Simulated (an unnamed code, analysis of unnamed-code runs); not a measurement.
# NaCl (Fm-3m):Sn_Na, thermodynamic levels from a 64-atom cell

Wanted: the transition levels of a substitutional impurity in NaCl (Fm-3m), from a cell of 64 host atoms with 1 Na taken out and 1 Sn put in.

Method: place-levels on PBE runs: charge-transition levels and formation energies with image-charge correction and potential alignment at the atomic sites, in the unnamed code.

In doubt: warnings of the run leave room for a lower electronic state (in some of the runs), so energies may not be the lowest and differences between runs may mislead.

## 1. Set-up

The cell holds 64 atoms: 31 Na, 32 Cl and 1 Sn. Cell: a = 11.386 Å, b = 11.386 Å, c = 11.386 Å, α = 90.0°, β = 90.0°, γ = 90.0°. It derives from NaCl (space group Fm-3m). Nearest the centre at fractional (0.500, 0.500, 0.500): Sn57 at 0.00 Å, Cl31 at 2.85 Å, Cl61 at 2.85 Å, Cl53 at 2.85 Å, Cl63 at 2.85 Å, Cl62 at 2.85 Å, Cl46 at 2.85 Å, Na12 at 4.03 Å.

Known beforehand: the electronic dielectric constant, 2.48, and the static one, 6.54, from a response run on this crystal (DFPT, PBE) at that run's own cell.

The cell's shortest repeat is 11.4 Å.

## 2. Charge states

A transition level is the Fermi level at which two charge states cost the same, so each charge needs its own total energy, at its own relaxed structure.

Each atom starts 0.05 Å or so off its site in a random direction: a symmetric start keeps its symmetry, and would miss off-centre moves and Jahn–Teller distortions. Forces are taken at the zone centre alone. The cell holds 1 electron fewer than the neutral one, with a uniform background that keeps it neutral on the whole.

The sampling was tested on the host first: at the k-points planned (1x1x1 Gamma-centred) its energy lies 0.001 eV an atom from the dense-mesh value, under the bound of 0.02 eV set for this test; that bounds the host's error, not the defect's.

One of the inputs; charge, spin and start change from state to state.

Input file qp1.relax_smeared/input.yaml:

```yaml
crystal:
  lattice:
    - [11.38634048, 0.0, 0.0]
    - [0.0, 11.38634048, 0.0]
    - [0.0, 0.0, 11.38634048]
  atoms:
    - { symbol: Na, position: [0.0, 0.0, 0.0] }
    - { symbol: Na, position: [0.0, 0.25, 0.25] }
[... 9 atom lines left out ...]
    - { symbol: Na, position: [0.25, 0.25, 0.5] }
[... 6 atom lines left out ...]
    - { symbol: Na, position: [0.25, 0.5, 0.25] }
[... 7 atom lines left out ...]
    - { symbol: Na, position: [0.25, 0.5, 0.75] }
    - { symbol: Na, position: [0.25, 0.75, 0.5] }
[... 2 atom lines left out ...]
    - { symbol: Cl, position: [0.25, 0.5, 0.5] }
[... 2 atom lines left out ...]
    - { symbol: Na, position: [0.5, 0.25, 0.25] }
[... 7 atom lines left out ...]
    - { symbol: Na, position: [0.5, 0.25, 0.75] }
[... 1 atom line left out ...]
    - { symbol: Na, position: [0.75, 0.25, 0.5] }
[... 1 atom line left out ...]
    - { symbol: Cl, position: [0.5, 0.25, 0.5] }
[... 1 atom line left out ...]
    - { symbol: Cl, position: [0.75, 0.25, 0.75] }
[... 1 atom line left out ...]
    - { symbol: Na, position: [0.5, 0.75, 0.25] }
    - { symbol: Na, position: [0.75, 0.5, 0.25] }
[... 1 atom line left out ...]
    - { symbol: Cl, position: [0.5, 0.5, 0.25] }
[... 3 atom lines left out ...]
    - { symbol: Sn, position: [0.5, 0.5, 0.5] }
    - { symbol: Na, position: [0.5, 0.75, 0.75] }
    - { symbol: Na, position: [0.75, 0.5, 0.75] }
    - { symbol: Na, position: [0.75, 0.75, 0.5] }
    - { symbol: Cl, position: [0.5, 0.5, 0.75] }
    - { symbol: Cl, position: [0.5, 0.75, 0.5] }
    - { symbol: Cl, position: [0.75, 0.5, 0.5] }
    - { symbol: Cl, position: [0.75, 0.75, 0.75] }
  host:
    repeats: [2, 2, 2]
    atoms:
      - { symbol: Na, position: [0.0, 0.0, 0.0] }
      - { symbol: Na, position: [0.0, 0.5, 0.5] }
      # ... 6 more atoms of the perfect host
total_charge: 1
basis:
  ecutwfc: 420
  xc_grid: 2
hamiltonian:
  xc: pbe
kpoints:
  mp_grid: { grid: [1, 1, 1] }
scf:
  occupations: { method: fermi_dirac, width: 0.01 }
  max_iter: 100
output:
  forces: true
  charged_corrections:
    epsilon: 2.48
    static_epsilon: 6.54
    defect_position: [0.5, 0.5, 0.5]
relax:
  f_tol: 0.01
  max_steps: 80
  random_displacement: { amplitude: 0.05, seed: 5554 }
checkpoint:
  write: "../qp1.relax_smeared.run"
  compress: false
  write_wavefunctions: true
  write_every: 100000
```

Command:

```console
$ dft run input.yaml --threads 4 --pin off --max-ram 14131MiB --backend cpu --events-out ev --progress --plain --runs-dir out
```

The run of this state that the levels use, under PBE:

Input file qp1.point/input.yaml:

```yaml
crystal:
  checkpoint: "../qp1.relax_smeared.run"
  host: checkpoint
total_charge: 1
basis:
  ecutwfc: 420
  xc_grid: 2
hamiltonian:
  xc: pbe
kpoints:
  mp_grid: { grid: [1, 1, 1] }
scf:
  occupations: { method: fermi_dirac, width: 0.01 }
  max_iter: 100
output:
  forces: true
  eigenvalues: true
  charged_corrections:
    epsilon: 2.48
    static_epsilon: 6.54
    defect_position: [0.5, 0.5, 0.5]
  eigenstates: { localisation: true }
  populations: true
  band_densities: [{ bands: [v1, v1] }, { bands: [c1, c1] }]
  write_density: true
  write_potential: true
  volumetric_format: npy
  elf: true
checkpoint:
  read: "../qp1.relax_smeared.run"
  write: "../qp1.point.run"
  compress: false
  write_wavefunctions: false
  write_every: 100000
```

Relaxations under PBE at the zone centre alone; times on 4 threads of Arm Neoverse V1, shared host:

```csv
charge,moment (μB),occupations,outcome,steps,largest displacement against the far atoms (Å),time
+1,0,fermi-dirac,converged,4,0.09,43 s
+2,1,fermi-dirac,converged,6,0.19,2.2 min
```

Single points under PBE at the zone centre alone; times on 4 threads of Arm Neoverse V1, shared host:

```
charge  moment (μB)  occupations    outcome  time
    +1            0  fermi-dirac  converged  12 s
    +2            1  fermi-dirac  converged  31 s
```

Distances (Å) from Sn57 to the nearest atoms after relaxation with PBE:

| charge | moment (μB) | 1. | 2. | 3. | 4. | 5. | 6. |
| --- | --- | --- | --- | --- | --- | --- | --- |
| +1 | 0 | Cl 2.84 | Cl 2.84 | Cl 2.84 | Cl 2.84 | Cl 2.84 | Cl 2.84 |
| +2 | 1 | Cl 2.65 | Cl 2.65 | Cl 2.65 | Cl 2.65 | Cl 2.65 | Cl 2.65 |

## 3. place-levels, PBE

A charged cell interacts with its images and the background, and its potential has another zero than the host's. place-levels removes the first by a point-charge model, screened by the static dielectric constant since the ions have relaxed around the charge, and the second by comparing potentials at atoms far from the defect.

The host is a run of the defect-free crystal in the same cutoffs, grids and k-points, so that basis and sampling errors cancel in part in the differences. The host is run in a cell of 8 atoms on a matching mesh. Its band edges are searched through the zone by a band path, so the gap is smaller than, or equal to, that on the mesh. Chemical potentials are energies per atom of Na (bcc) and Sn (alpha-Sn (diamond)), run with the same functional and cutoff.

Input file levels.point.yaml:

```yaml
host:
  run: host.point.run
states: [qp1.point.run, qp2_M1.point.run]
geometry_from:
  qp1.point.run: qp1.relax_smeared.run
  qp2_M1.point.run: qp2_M1.relax_smeared.run
chemical_potentials:
  Na:
    energy: -1486.415062
    dataset: "<sha256 of the dataset>"
  Sn:
    energy: -6024.211387
    dataset: "<sha256 of the dataset>"
epsilon: 2.48
static_epsilon: 6.54
vertical:
  - { from: qp1.point.run, to: qp1.point_neutral.run }
  - { from: qp2_M1.point.run, to: qp2_M1.point_neutral.run }
```

Command:

```console
$ dft place-levels levels.point.yaml -- --threads 4 --pin off --max-ram 14131MiB
```

Numbers of over 12 decimals in the logs are rounded to 6 here.

The log of the run:

```text
[... repeated set-up lines and file paths are left out, and long positions are rounded to six places ...]
(+2/+1) 0.329 eV above the valence edge, 4.671 eV under the conduction edge
formation energy of charge +2: -0.372 eV with the Fermi level at the valence edge
formation energy of charge +1: -0.043 eV with the Fermi level at the valence edge
vertical +1 to 0: no energy, since no alignment is typed
  the change from vertical[0].from (qp1.point.run) to vertical[0].to (qp1.point_neutral.run): by its potential at epsilon 2.48 it stands at 0.500 0.500 0.500, with an rms radius of about 7.6 Å (4.4 4.4 4.4 Å across the planes of the cell's vectors); [...]
vertical +2 to 0: no energy, since no alignment is typed
  the change from vertical[1].from (qp2_M1.point.run) to vertical[1].to (qp2_M1.point_neutral.run): by its potential at epsilon 2.48 it stands at 0.500 0.500 0.500, with an rms radius of about 4.7 Å (2.7 2.7 2.7 Å across the planes of the cell's vectors); [...]
  edges by pbe, gap 4.999 eV; the host is sampled to repeats of 11.39 Å
  the defect's cells are sampled to repeats of 11.39 Å, like sampling
  charge +2: -86765.6323 eV with its correction of +1.338 eV, at epsilon 6.54, aligned at sites: +0.1204 eV, mean over 37 atomic sites at or beyond 5.69 Å from the defect at [0.5000, 0.5000, 0.5000], with +0.000000 for the charge's moments and without [...]
  charge +1: -86764.4057 eV with its correction of +0.433 eV, at epsilon 6.54, aligned at sites: +0.1587 eV, mean over 37 atomic sites at or beyond 5.69 Å from the defect at [0.5000, 0.5000, 0.5000], with +0.000000 for the charge's moments and without [...]
  of states[1] (qp2_M1.point.run): it parts from the run at its places by a charge that spreads by about 2.7 Å along one vector (2 Å or more is wide), by its potential at epsilon 2.48, taken for that of held ions (one typed too small widens it), where the [...]
  of states[0] (qp1.point.run): it parts from the run at its places by a charge that spreads by about 4.4 Å along one vector (2 Å or more is wide), by its potential at epsilon 2.48, taken for that of held ions (one typed too small widens it), where the cell [...]
  of vertical[0].from (qp1.point.run): its only k-point is the zone centre, where a defect's energies can be off by tenths of an eV or more: see "From the zone centre to a mesh" in the quickstart; [...]
  vertical[0].to (qp1.point_neutral.run): levels filled in part (TS 0.008 eV): its energy is of no whole electron's
  of vertical[0].to (qp1.point_neutral.run): its only k-point is the zone centre, where a defect's energies can be off by tenths of an eV or more: see "From the zone centre to a mesh" in the quickstart; negative_dielectric_reading
  of vertical[1].from (qp2_M1.point.run): its only k-point is the zone centre, where a defect's energies can be off by tenths of an eV or more: see "From the zone centre to a mesh" in the quickstart; stability_check_not_made; [...]
  of vertical[1].to (qp2_M1.point_neutral.run): its only k-point is the zone centre, where a defect's energies can be off by tenths of an eV or more: see "From the zone centre to a mesh" in the quickstart
```

Run time: 0.33 s. Hardware: 4 threads of Arm Neoverse V1, shared host.

Levels between the charges placed, in eV above the valence top:

```
     gap (eV)  (+2/+1)
PBE      5.00     0.33
```

Corrections by state:

| charge | moment (μB) | image terms and alignment (eV) | band filling (eV) | ε used | over the lowest of its charge, as the program ranks them, band filling apart (eV) |
| --- | --- | --- | --- | --- | --- |
| +2 | 1.0 | 1.338 | - | 6.54 | 0.000 |
| +1 | 0.0 | 0.433 | - | 6.54 | 0.000 |

The charged structures listed were also run neutral, and place-levels reads from each pair, by the potential or the spins, how wide the charge is by which they differ; that can be the carrier of either run.

| charge | rms radius (Å) | spread where it is widest against the cell (Å) | wide from (Å) | reading |
| --- | --- | --- | --- | --- |
| +2 | 4.7 | 2.73 | 1.97 | wide |
| +1 | 7.6 | 4.41 | 1.97 | wide |

The neutral runs of these pairs need not share the spin of the lowest neutral state, and very wide values only mean spread over the cell.

From the program's caveats on the states, each cut to its opening words:

- charge +2 (1 μB): it parts from the run at its places by a charge that spreads by about 2.7 Å along one vector (2 Å or more is wide), by its potential at epsilon 2.48, taken for [...]
- charge +2 (1 μB), +1: its only k-point is the zone centre, where a defect's energies can be off by tenths of an eV or more
- charge +2 (1 μB): flagged: stability check not made
- charge +1: it parts from the run at its places by a charge that spreads by about 4.4 Å along one vector (2 Å or more is wide), by its potential at epsilon 2.48, taken for [...]

The host's formation energy from the elements is -1.848 eV per atom; it sets how far the chemical potentials can move.

Limit set by the element alone; other compounds of these elements are not counted. Chemical potentials from the elements' reference states: Cl 0.00 eV, Na -3.70 eV, Sn 0.00 eV. Formation energy by charge state (Cl-rich; gap 5.00 eV):

```csv
charge,at valence top (eV),at conduction bottom (eV),correction included (eV)
+2,-4.07,5.93,1.34
+1,-3.74,1.26,0.43
```

| Fermi level (eV) | lowest formation energy (eV) |
| --- | --- |
| 0.00 | -4.07 |
| 0.45 | -3.29 |
| 0.91 | -2.83 |
| 1.36 | -2.38 |
| 1.82 | -1.92 |
| 2.27 | -1.47 |
| 2.73 | -1.01 |
| 3.18 | -0.56 |
| 3.64 | -0.10 |
| 4.09 | 0.35 |
| 4.55 | 0.81 |
| 5.00 | 1.26 |

Limit set by the element alone; other compounds of these elements are not counted. Chemical potentials from the elements' reference states: Na 0.00 eV, Cl -3.70 eV, Sn 0.00 eV. Formation energies (Na-rich), with the Fermi level at the valence top and at the conduction bottom (gap 5.00 eV):

```
charge  at valence top (eV)  at conduction bottom (eV)  correction included (eV)
    +2                -0.37                       9.63                      1.34
    +1                -0.04                       4.96                      0.43
```

```csv
Fermi level (eV),lowest formation energy (eV)
0.00,-0.37
0.45,0.41
0.91,0.86
1.36,1.32
1.82,1.77
2.27,2.23
2.73,2.69
3.18,3.14
3.64,3.59
4.09,4.05
4.55,4.50
5.00,4.96
```

## 4. Another choice

The levels are placed again with one choice changed, to see how much they rest on it.

levels.try0.yaml is levels.point.yaml with these lines changed:

```diff
-epsilon: 2.48
-static_epsilon: 6.54
+epsilon: 500.0
+static_epsilon: 500.0
```

Command:

```console
$ dft place-levels levels.try0.yaml -- --threads 4 --pin off --max-ram 14131MiB
```

The log of the run:

```text
(+2/+1) 0.871 eV above the valence edge, 4.129 eV under the conduction edge
formation energy of charge +2: -1.095 eV with the Fermi level at the valence edge
formation energy of charge +1: -0.224 eV with the Fermi level at the valence edge
vertical +1 to 0: no energy, since no alignment is typed
vertical +2 to 0: no energy, since no alignment is typed
  edges by pbe, gap 4.999 eV; the host is sampled to repeats of 11.39 Å
[... the lines on each state left out ...]
```

Wall time 0.39 s (4 threads of Arm Neoverse V1, shared host).

The change: a very large dielectric constant, which removes the point-charge term and changes the alignment.

Levels in eV above the valence top; the changed ones are not the defect's:

|  | gap (eV) | (+2/+1) |
| --- | --- | --- |
| changed | 5.00 | 0.87 |
| as set up | 5.00 | 0.33 |

The largest shift is 0.54 eV.

## 5. Summary of results

```yaml
gap_of_the_host: 5.00 eV (PBE)
level_plus_2_plus_1: 0.33 eV above the valence top
lowest_of_the_charges_placed_just_above_the_valence_top_0p02_ev: +2
lowest_of_the_charges_placed_just_below_the_conduction_bottom_0p02_ev: +1
lowest_formation_energy_at_mid_gap_of_the_charges_run_cl_rich: -1.24 eV
lowest_formation_energy_at_mid_gap_of_the_charges_run_na_rich: 2.46 eV
```

**Reading.** Of the charges placed (+1 and +2), the lowest changes at 0.33 eV (+2/+1) above the valence top, in a gap of 5.00 eV. (+2/+1) lies nearer to a band edge than the share of the finite-size correction in it (0.91 eV), and that correction holds for a localised charge alone. Charges above +2 and below +1 were not placed, so these runs say nothing of levels that involve them. States placed: +2 at 1 μB; +1 at 0 μB. Other spin states or structures, where not listed, weren't placed. Sn is taken at its element; compounds, which aren't counted here, bound the chemical potentials and would shift these formation energies. What this leaves open: sampling at the zone centre alone can move energies of charged and open-shell states by tenths of an eV or more in cells of this size; PBE makes the gap too small and tends to spread out bound carriers; where a gas molecule sets a chemical potential or the host's formation energy, its binding is uncorrected; spin–orbit coupling, which can matter with heavy atoms, is left out.

[Logs are printed without paths, hosts, clocks, repeated set-up lines and the standing remarks that a program may print on its own settings, such as how far it seeks lower states.]

[Hosts, paths, dates, database ids (printed as entryN), source tags and the programs' standing remarks are cut or masked in the printed files.]

[Where a table of states has a column of steps, it counts the stored structures, which are thinned; the runs took as many ionic steps or more.]

[A defect's name tells the site on which it was built; relaxed atoms can leave that site.]

[For some hosts the program warned that the k-mesh of the response run may be too coarse for force constants and the static dielectric constant; such warnings are not shown here.]
